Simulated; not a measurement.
# CdSe (Cadmoselite): optical spectrum from first principles

Aim: the dielectric function of CdSe (Cadmoselite), and the optical constants that follow from it. The cell comes from an older database entry, whose edges can differ from later determinations, mostly by under a per cent.

Method: DFT, PBE, plane-wave PAW, default files, scalar-relativistic, independent-particle optical response without local fields.

Most raw output is cut from this account.

The database entry behind the starting cell differs from later determinations by our own check (inner coordinate of an old entry), so it need not match the best structure at ambient conditions.

### Step 1. Set-up

The structure is hexagonal, space group P6_3mc (No. 186). The conventional cell has a = 4.300 Å, b = 4.300 Å, c = 7.020 Å, α = 90.00°, β = 90.00°, γ = 120.00°. Cd has 4 Se at 2.61 to 2.70 Å nearest. Nearest to Se lie 4 Cd at 2.61 to 2.70 Å. Farther neighbours and most contacts between anions are not listed.

### Step 2. Ground state and bands

First the ground state: is it a metal or has it a gap?

This step: DFT, PBE, plane-wave PAW, default files, scalar-relativistic, ground state.

File input.yaml:

```yaml
crystal:
  lattice:
    - [4.3, 0.0, 0.0]
    - [-2.15, 3.7239092363, 0.0]
    - [0.0, 0.0, 7.02]
  atoms:
    - { symbol: Cd, position: [0.6666666667, 0.3333333333, 0.5] }
    - { symbol: Cd, position: [0.3333333333, 0.6666666667, 0.0] }
    - { symbol: Se, position: [0.6666666667, 0.3333333333, 0.885] }
    - { symbol: Se, position: [0.3333333333, 0.6666666667, 0.385] }
kpoints:
  mp_grid: { grid: [6, 6, 3] }
  band_path:
    path:
      - [[0.0, 0.0, 0.0], [0.5, 0.0, 0.0], [0.33333333, 0.33333333, 0.0], [0.0, 0.0, 0.0], [0.0, 0.0, 0.5], [0.5, 0.0, 0.5], [0.33333333, 0.33333333, 0.5], [0.0, 0.0, 0.5]]
      - [[0.5, 0.0, 0.5], [0.5, 0.0, 0.0]]
      - [[0.33333333, 0.33333333, 0.0], [0.33333333, 0.33333333, 0.5]]
    npoints: 6
scf:
  occupations: { method: fermi_dirac, width: 0.05 }
  n_extra_bands: 8
hamiltonian:
  xc: pbe
  pseudopotentials: { kind: paw }
output:
  forces: true
  stress: true
  populations: true
  write_bands: true
  write_density: true
  write_potential: true
  elf: true
  volumetric_format: npy
```

Launch:

```bash
dft run input.yaml --threads 4 --pin off --max-ram 8192MiB --backend cpu --events-out ev --progress --plain --runs-dir out
```

The job ended after 5.6 s (4 threads of Arm Neoverse V1, shared host; peak memory 0.5 GiB).

Numbers from this step:

```
free energy                  : -27449.5056 eV
Fermi energy                 : 7.858 eV
gap by band count            : 0.7018 eV
electrons                    : 72
symmetry operations          : 12
pressure                     : 3.020 GPa
volume                       : 112.4 Å³
gap on the path              : 0.7018 eV
least direct gap on the path : 0.7018 eV
```

There is a gap, 0.70 eV on the path, so no carriers' term is needed. The cell is left with a pressure of 3.0 GPa and forces up to 0.28 eV/Å, as it stands unrelaxed at this level.

The electronic bands at the labelled points (eV, zero at the Fermi level; v1 is the highest filled band, c1 the lowest empty one):

```
    point     v4     v3     v2     v1    c1    c2    c3    c4
        Γ  -1.09  -0.39  -0.38  -0.38  0.32  1.74  5.51  5.51
  halfway  -2.54  -1.72  -0.82  -0.81  2.24  3.07  4.83  5.52
        M  -2.94  -2.23  -1.61  -1.21  2.85  2.94  4.43  5.77
  halfway  -3.03  -2.52  -1.78  -1.69  3.56  3.88  4.29  5.76
        K  -3.44  -2.17  -2.17  -2.16  4.01  4.42  4.42  6.67
  halfway  -2.86  -2.07  -1.14  -0.94  2.68  3.70  4.77  5.15
        Γ  -1.09  -0.39  -0.38  -0.38  0.32  1.74  5.51  5.51
  halfway  -1.00  -1.00  -0.49  -0.49  1.35  1.85  5.32  5.59
        A  -0.75  -0.75  -0.75  -0.75  1.96  1.96  5.44  5.44
  halfway  -1.72  -1.72  -1.29  -1.29  3.02  3.02  4.59  4.59
        L  -1.76  -1.76  -1.67  -1.67  2.61  2.61  4.41  4.41
  halfway  -2.40  -2.40  -1.50  -1.50  3.13  3.13  4.87  4.87
        H  -2.86  -2.86  -1.43  -1.43  3.42  3.42  5.54  5.54
  halfway  -1.75  -1.75  -1.59  -1.59  3.39  3.39  4.59  4.59
        A  -0.75  -0.75  -0.75  -0.75  1.96  1.96  5.44  5.44
jump to L  -1.76  -1.76  -1.67  -1.67  2.61  2.61  4.41  4.41
  halfway  -2.47  -2.10  -1.44  -1.38  2.46  2.99  4.77  4.82
        M  -2.94  -2.23  -1.61  -1.21  2.85  2.94  4.43  5.77
jump to K  -3.44  -2.17  -2.17  -2.16  4.01  4.42  4.42  6.67
  halfway  -3.28  -2.38  -1.80  -1.80  3.95  3.95  4.47  6.01
        H  -2.86  -2.86  -1.43  -1.43  3.42  3.42  5.54  5.54
```

ELF in the ac plane at fractional y = 0.333, with atoms of Cd and Se within 0.2 Å of it. It is the smooth field of the valence electrons, not physical close to the nuclei.

Ten even steps from '_' (0.02) to '@' (0.87), each cell a mean:
```
::......::++%%@@%%####%%%%**
--......--**%%%%++::==##%%##
==......--##%%%%==..--##%%%%
==..__..--**%%%%##++**%%%%##
--..____::++##%%@@%%@@@@%%**
..______..--**##%%%%%%%%**==
__________..::--======----::
__________........::::......
..............::======--::..
..::--::::..::==**##**++--..
::==++==--::::++##@@%%**--..
==**##**==::::==##%%##++::..
++######++--..--++++++==::::
++######**--::::------::..::
++**##**++--::....::......--
==++**++==--..........__..::
::--==--::..______________..
..........__________________
__......________......______
............::--==++==--::..
..........::==**########++--
::........--**%%%%%%%%%%##==
```
Atoms in or near the plane, at fractional coordinates: Cd at (0.67, 0.50), Se at (0.67, 0.88).

Valence density in the ac plane at fractional y = 0.333, with atoms of Cd and Se within 0.2 Å of it. It is the smooth field of the valence electrons, not physical close to the nuclei.

Ten steps, logarithmic in the rise over the least value, from '_' (0 e/Å³) to '@' (33 e/Å³), each cell a mean:
```
__________....::==**++--::..
__________..::==##@@%%++::..
__________..::==%%@@%%++::..
____________..--++##**==::..
____________..::--==--::..__
______________....::....____
________________........____
______________....::::..____
____________..::==++==--..__
____________..==##%%##++::..
__________..::++%%@@%%**--..
__________..::++##%%%%**--..
__............--++****==::..
__......______..::--::....__
__________________..________
____________________________
____________________________
____________________________
____________________________
____________________________
________________........____
____________....::::::....__
```
Atoms in or near the plane, at fractional coordinates: Cd at (0.67, 0.50), Se at (0.67, 0.88).

### Step 3. Spectrum

The spectrum is a sum over vertical transitions between filled and empty bands at the fixed density, so many empty bands are needed.

This step: DFT, PBE, plane-wave PAW, default files, scalar-relativistic, independent-particle optical response without local fields.

input.yaml, the sections that differ from step 2:

```yaml
kpoints:
  mp_grid: { grid: [6, 6, 3] }
scf:
  occupations: { method: fixed }
output:
  optics:
    e_range: [0, 20]
    de: 0.05
    sigma: 0.15
    nscf_kmesh: { grid: [9, 9, 4] }
    bands: { spectra_wanted_up_to: 20 }
# crystal, hamiltonian: as in step 2
```

Run time: 2 min. Hardware: 4 threads; peak memory 1.6 GiB; 7.9 min of CPU time.

Read-outs, printed or worked out from the files:

* electronic dielectric constant ε∞, mean over x, y and z (by symmetry where fewer were run): 7.854
* absorption onset, first axis (α over 10⁴ cm⁻¹, or the direct gap if that lies higher): 0.7749 eV
* main peak of Im epsilon, first axis: 6.221 eV
* centre of weight of the strongest loss peak in the window: 14.83 eV
* photocurrent from vertical transitions in a film 500 nm thick on a perfect mirror (two passes), AM1.5G, no front reflection, all carriers collected: 56.19 mA/cm²
* least direct gap on the mesh: 0.7017 eV
* bands summed: 90
* spectra valid up to: 31.18 eV
* program's estimate of the k-sum error in Im epsilon: 0.05 %
* electrons in the f-sum: 29.86

The Im ε by photon energy; read off at these points:

```
photon energy (eV)  E ∥ x or y   E ∥ z
              0.00           0       0
              0.50      0.0183  0.0155
              1.00        1.42    1.49
              1.50        1.77    1.90
              2.00        1.94    2.11
              2.50        2.30    2.38
              3.00        4.70    2.93
              3.50        5.02    4.67
              4.00        8.11    10.8
              4.50        8.18    9.62
              5.00        8.48    5.76
              5.10        8.81    4.63
              5.50        4.69    3.00
              6.00        8.73    8.86
              6.20        10.5    12.5
              6.50        7.31    7.63
              7.00        6.94    5.39
              7.50        6.50    6.72
              8.00        3.24    3.22
              8.50        2.84    2.94
              9.00        2.35    2.35
              9.50        1.75    2.18
             10.00        1.36    1.55
             10.50        1.48    1.12
             11.00        1.47    1.34
             11.50        1.08    1.09
             12.00       0.742   0.824
             12.50       0.807   0.781
             13.00       0.908   0.883
             13.50       0.708   0.728
             14.00       0.925    1.11
             14.50       0.688   0.701
             15.00       0.733   0.650
             15.50       0.643   0.718
             16.00       0.519   0.539
             16.50       0.445   0.404
             17.00       0.555   0.524
             17.50       0.529   0.478
             18.00       0.400   0.363
             18.50       0.396   0.412
             19.00       0.475   0.455
             19.50       0.466   0.492
             20.00       0.464   0.541
```

Table of Re ε by photon energy:

```
photon energy (eV)  E ∥ x or y   E ∥ z
               0.0        7.86    7.83
               0.5        8.24    8.21
               1.0        8.48    8.50
               1.5        7.98    7.93
               2.0        8.03    7.83
               2.5        8.67    8.08
               3.0        8.77    8.81
               3.5        8.58    10.7
               4.0        6.88    7.16
               4.5        4.71    3.05
               5.0        3.80  -0.240
               5.5        2.65    4.09
               6.0        4.54    6.39
               6.5      -0.770   -2.21
               7.0      -0.861  -0.849
               7.5       -2.17  -0.973
               8.0       -3.03   -2.83
               8.5       -1.67   -1.42
               9.0       -1.62   -1.31
               9.5       -1.36   -1.31
              10.0      -0.745   -1.03
              10.5      -0.448  -0.581
              11.0      -0.609  -0.344
              11.5      -0.655  -0.488
              12.0      -0.265  -0.187
              12.5      0.1000   0.142
              13.0      0.0252  0.0430
              13.5       0.268   0.326
              14.0       0.145   0.221
              14.5       0.168   0.124
              15.0       0.302   0.336
              15.5       0.228   0.259
              16.0       0.289   0.246
              16.5       0.402   0.372
              17.0       0.544   0.569
              17.5       0.423   0.441
              18.0       0.493   0.566
              18.5       0.623   0.681
              19.0       0.685   0.737
              19.5       0.620   0.714
              20.0       0.708   0.747
```

The loss function −Im 1/ε at q → 0 has structure finer than the step of the table below, so its rows give means over 1 eV, whole bins alone (the curve runs from 0 to 20 eV). Peaks (eV: height): E ∥ x or y 12.2: 1.41, 13.3: 1.39, 14.5: 1.37, 15.9: 1.48, 17.6: 1.16; E ∥ z 12.3: 1.35, 13.3: 1.31, 14.5: 1.38, 16.0: 1.54, 17.5: 1.13.

The loss function −Im 1/ε at q → 0 by energy loss; means over each step:

```
energy loss (eV)  E ∥ x or y   E ∥ z
               1      0.0162  0.0169
               2      0.0282  0.0317
               3      0.0428  0.0340
               4      0.0684  0.0627
               5       0.117   0.161
               6       0.105  0.0848
               7       0.142   0.165
               8       0.183   0.196
               9       0.296   0.317
              10       0.526   0.460
              11       0.605   0.716
              12        1.12    1.12
              13        1.20    1.16
              14        1.13    1.03
              15        1.26    1.25
              16        1.39    1.43
              17        1.01    1.01
              18       0.970   0.843
              19       0.715   0.632
```

The refractive index n and extinction k by photon energy:

```
photon energy (eV)  n, E ∥ x or y  k, E ∥ x or y  n, E ∥ z  k, E ∥ z
                 0           2.80              0      2.80         0
                 1           2.92          0.243      2.93     0.254
                 2           2.85          0.340      2.82     0.373
                 3           3.06          0.769      3.01     0.487
                 4           2.96           1.37      3.17      1.71
                 5           2.56           1.66      1.66      1.73
                 6           2.68           1.63      2.94      1.51
                 7           1.75           1.98      1.52      1.78
                 8          0.838           1.93     0.854      1.89
                 9          0.785           1.50     0.830      1.41
                10          0.634           1.07     0.644      1.20
                11          0.701           1.05     0.720     0.928
                12          0.511          0.726     0.573     0.719
                13          0.683          0.665     0.681     0.648
                14          0.735          0.629     0.824     0.676
                15          0.740          0.495     0.731     0.445
                16          0.665          0.390     0.647     0.417
                17          0.813          0.341     0.819     0.320
                18          0.751          0.267     0.787     0.231
                19          0.871          0.272     0.895     0.254
                20          0.881          0.263     0.914     0.296
```

The reflectivity at normal incidence has structure finer than the step of the table below, so its rows give means over 0.5 eV, whole bins alone (the curve runs from 0 to 20 eV). Peaks (eV: height): E ∥ x or y 5.15: 35.8, 6.35: 42.6, 7.90: 53.9, 11.60: 35.0; E ∥ z 4.80: 38.2, 6.40: 46.8, 7.90: 52.3, 14.25: 16.7.

Reflectivity at normal incidence against photon energy; means over each step:

```
photon energy (eV)  E ∥ x or y (%)  E ∥ z (%)
               0.5            23.5       23.5
               1.0            24.3       24.4
               1.5            23.5       23.5
               2.0            23.8       23.5
               2.5            25.5       24.3
               3.0            28.1       26.3
               3.5            28.9       31.3
               4.0            32.2       37.2
               4.5            32.0       37.0
               5.0            33.6       32.0
               5.5            26.2       19.5
               6.0            33.9       35.0
               6.5            39.4       43.9
               7.0            38.9       36.1
               7.5            44.4       39.8
               8.0            51.1       49.1
               8.5            41.9       39.0
               9.0            42.1       37.9
               9.5            41.8       38.1
              10.0            34.0       38.5
              10.5            27.0       32.0
              11.0            29.5       25.3
              11.5            33.7       29.2
              12.0            27.2       23.7
              12.5            15.6       14.5
              13.0            16.1       15.1
              13.5            11.3       9.81
              14.0            13.2       12.8
              14.5            12.5       14.1
              15.0            9.91       9.27
              15.5            11.0       10.5
              16.0            8.97       10.2
              16.5            5.91       6.44
              17.0            4.58       4.16
              17.5            5.89       5.27
              18.0            4.23       3.13
              18.5            2.64       2.19
              19.0            2.61       2.13
              19.5            2.92       2.40
```

Optical constants at common wavelengths, from n + ik = √ε:

```
wavelength (nm)  n xy   k xy  R (%) xy  1/α xy   n z    k z  R (%) z   1/α z
           1550  2.97  0.145      24.7  849 nm  2.98  0.145     24.8  851 nm
           1064  2.88  0.277      23.9  305 nm  2.88  0.293     24.0  289 nm
            800  2.84  0.314      23.5  203 nm  2.83  0.339     23.4  188 nm
            633  2.85  0.338      23.7  149 nm  2.82  0.370     23.4  136 nm
            532  2.91  0.366      24.6  116 nm  2.85  0.399     23.9  106 nm
            450  3.13  0.513      27.7   70 nm  2.93  0.446     25.1   80 nm
            248  2.56  1.657      33.6   12 nm  1.66  1.734     34.1   11 nm
```

Rows near the edge hang on the gap, which this functional as a rule makes too small, and phonon-assisted absorption is left out.

A polished face would reflect 24 % of daylight and look grey (CIE x = 0.304, y = 0.317 under D65).

The f-sum over the summed bands holds 29.9 of the cell's 72 electrons outside the frozen cores, 40 of which lie in bands more than 12 eV below the Fermi level, whose transitions come at higher energies. Up to 20 eV the strength has a mean oscillator energy of 5.7 eV, close to the main peak.

### Step 4. Static response with local fields

Perturbation theory gives the static response with local fields and the functional's kernel, and it needs no empty bands.

This step: DFT, PBE, plane-wave PAW, default files, scalar-relativistic, static field response by perturbation theory with local fields.

Edit input.yaml of step 3 so:

```diff
@@ -17,8 +17,2 @@
   pseudopotentials: { kind: paw }
-output:
-  optics:
-    e_range: [0, 20]
-    de: 0.05
-    sigma: 0.15
-    nscf_kmesh: { grid: [9, 9, 4] }
-    bands: { spectra_wanted_up_to: 20 }
+dielectric: {}
```

Wall time 1.9 min (4 threads); peak memory 2.4 GiB; 7.2 min of CPU time.

Read-outs, printed or worked out from the files:

```
electronic dielectric constant ε∞, mean over x, y and z (by symmetry where fewer were run) : 7.444
```

ε∞ with local fields:

```
7.45 0.00 0.00
0.00 7.45 0.00
0.00 0.00 7.44
```

Diagonal elements. Born, by row:

```
atom  Z*xx (e)  Z*yy (e)  Z*zz (e)
 Cd1     2.171     2.171     2.254
 Cd2     2.171     2.171     2.254
 Se3    -2.171    -2.171    -2.254
 Se4    -2.171    -2.171    -2.254
```

Mean Born charges are Cd +2.20 and Se -2.20, against formal valences of +2 and -2. The largest lies a little above its ionic value.

### Step 5. Summary of results

- gap on the path: 0.702 eV
- least direct gap on the path: 0.702 eV
- electronic dielectric constant ε∞, mean over x, y and z (by symmetry where fewer were run) (independent particles): 7.85
- absorption onset, first axis (α over 10⁴ cm⁻¹, or the direct gap if that lies higher): 0.775 eV
- main peak of Im epsilon, first axis: 6.22 eV
- centre of weight of the strongest loss peak in the window, first axis: 14.8 eV
- photocurrent from vertical transitions in a film 500 nm thick on a perfect mirror (two passes), AM1.5G, no front reflection, all carriers collected: 56.2 mA/cm²
- electronic dielectric constant ε∞, mean over x, y and z (by symmetry where fewer were run) (static response with local fields): 7.44

In words: At this level (PBE, independent particles) CdSe has a mean ε∞ = 7.85 (7.44 with local fields) and n = 2.97 at 1550 nm (E ∥ x); absorption sets in near 0.8 eV, and Im ε peaks at 6.2 eV (E ∥ x). The gap on the path is direct, 0.70 eV. The absorption coefficient passes 10⁴ cm⁻¹ at 0.77 eV, in the infrared, so it absorbs across the visible. The strongest loss structure up to 20 eV has its centre of weight at 14.8 eV; a free-electron gas of the 29.9 electrons in the f-sum would put its plasmon at 19.1 eV. Distinct maxima of Im ε, read by a parabola through the highest points, lie at 3.97 eV (8.1), 4.42 eV (8.3), 5.09 eV (8.8) and 6.22 eV (11) for E ∥ x or y. The f-sum over the summed bands holds 29.9 of the cell's 72 electrons outside the frozen cores, 40 of which lie in bands more than 12 eV below the Fermi level, whose transitions come at higher energies. Up to 20 eV the strength has a mean oscillator energy of 5.7 eV, close to the main peak. A polished face would reflect 24 % of daylight and look grey (CIE x = 0.304, y = 0.317 under D65). With local fields and the functional's kernel the static response is 7.44 against 7.85 for independent particles (-5 %). In the base spectrum excitons and phonon-assisted transitions are missing, and so are local fields; PBE gaps are as a rule too small, which pulls the onset down and ε∞ up. In the base run ε includes the program's bounded estimate of what the bands above those summed add. Besides steps told in other documents, this task had 2 steps that ran out of time; those not told in a step above aren't shown.

[Logs are printed without paths, hosts, clocks, repeated set-up lines and the standing remarks that a program may print on its own settings, such as how far it seeks lower states.]

[Hosts, paths, dates, database ids (printed as entryN), source tags and the programs' standing remarks are cut or masked in the printed files.]
